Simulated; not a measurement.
## AlN (P6_3mc): energy less the reference against volume, fitted and tested on a withheld row

The database entry behind the starting cell differs from later determinations by our own check (inner coordinate u about 0.002 short), so it need not match the best structure at ambient conditions.

System: AlN (P6_3mc), 2 N and 2 Al in the cell. From the study “AlN (P6_3mc): zone-centre modes under pressure”.

Method: DFT PBE, scalar-relativistic, plane waves, PAW; PAW set soft_1. Settings shared by all rows: cutoff 420 eV, 9×9×6 k-mesh. Only the zone centre was solved, so an instability at another wavevector cannot show here.

Each row is one cell with its response, relaxed at fixed volume as far as symmetry leaves anything free; energies are extrapolated to zero smearing, and E0 is that at rest; the axis is the Cartesian z axis of the cell; shape and atoms are relaxed in each cell where symmetry leaves them free.

Computed values, one withheld:

| volume (Å³/atom) | energy less the reference (meV/atom) |
| --- | --- |
| 9.5766 | 75.97 |
| 9.7894 | 46.96 |
| 10.002 | ? |
| 10.215 | 10.96 |
| 10.428 | 2.65 |
| 10.534 | 0.65 |
| 10.641 | 0.00 |
| 10.853 | 2.47 |
| 11.066 | 9.61 |
| 11.279 | 20.96 |

**Question.** Fit the rows given and predict the energy less the reference at volume = 10.002 Å³/atom.

**Law.** Energy against volume follows the Birch–Murnaghan form, which is a polynomial in the Eulerian strain: third order, a cubic in t = (V/10.534)^(−2/3) − 1. In symbols, E = c0 + c1 t + c2 t² + c3 t³, with energy less the reference in meV/atom.

**Fit.** Least squares on 9 rows gives c0 = 0.65739, c1 = 195.954, c2 = 14593.2 and c3 = -1071.49.

| volume (Å³/atom) | t | computed | fit | computed − fit |
| --- | --- | --- | --- | --- |
| 9.5766 | 0.065585 | 75.97 | 75.977 | -0.007 |
| 9.7894 | 0.050086 | 46.96 | 46.946 | 0.014 |
| 10.215 | 0.020712 | 10.96 | 10.967 | -0.007 |
| 10.428 | 0.0067652 | 2.65 | 2.651 | -0.001 |
| 10.534 | 0 | 0.65 | 0.657 | -0.007 |
| 10.641 | -0.0067149 | 0.00 | 0.000 | 0.000 |
| 10.853 | -0.019692 | 2.47 | 2.466 | 0.004 |
| 11.066 | -0.032313 | 9.61 | 9.599 | 0.011 |
| 11.279 | -0.044534 | 20.96 | 20.968 | -0.008 |

The slope vanishes at t = -0.006709, so the minimum lies at V = 10.534 × (1 + t)^(−3/2) = 10.64 Å³/atom. There B = V d²E/dV² = (4/9)(1 + t)² (d²E/dt²) / V = 193 GPa.

**Prediction.** At volume = 10.002 Å³/atom, t = 0.035152, so the law predicts 25.532 meV/atom. The computed value is 25.51 meV/atom, 0.022 below the prediction. The row lies between fitted rows, so this is an interpolation. The miss is 2.7 times the rms residual of the fit, 0.008.

Measured cost of this study's runs, whether or not they are used above (PBE, AlN, 4 atoms, k-mesh 9×9×6, cutoff 420 eV), all on 4 threads of Arm Neoverse N1, shared host:

| run | runs | wall time |
| --- | --- | --- |
| cell relaxation | 11 | 3.1 to 10 s each |
| DFPT phonons and Raman tensors | 1 | 2.1 min |
| DFPT phonons | 9 | 42 to 45 s each |

[Hosts, paths, dates, database ids (printed as entryN), source tags and the programs' standing remarks are cut or masked in the printed files.]
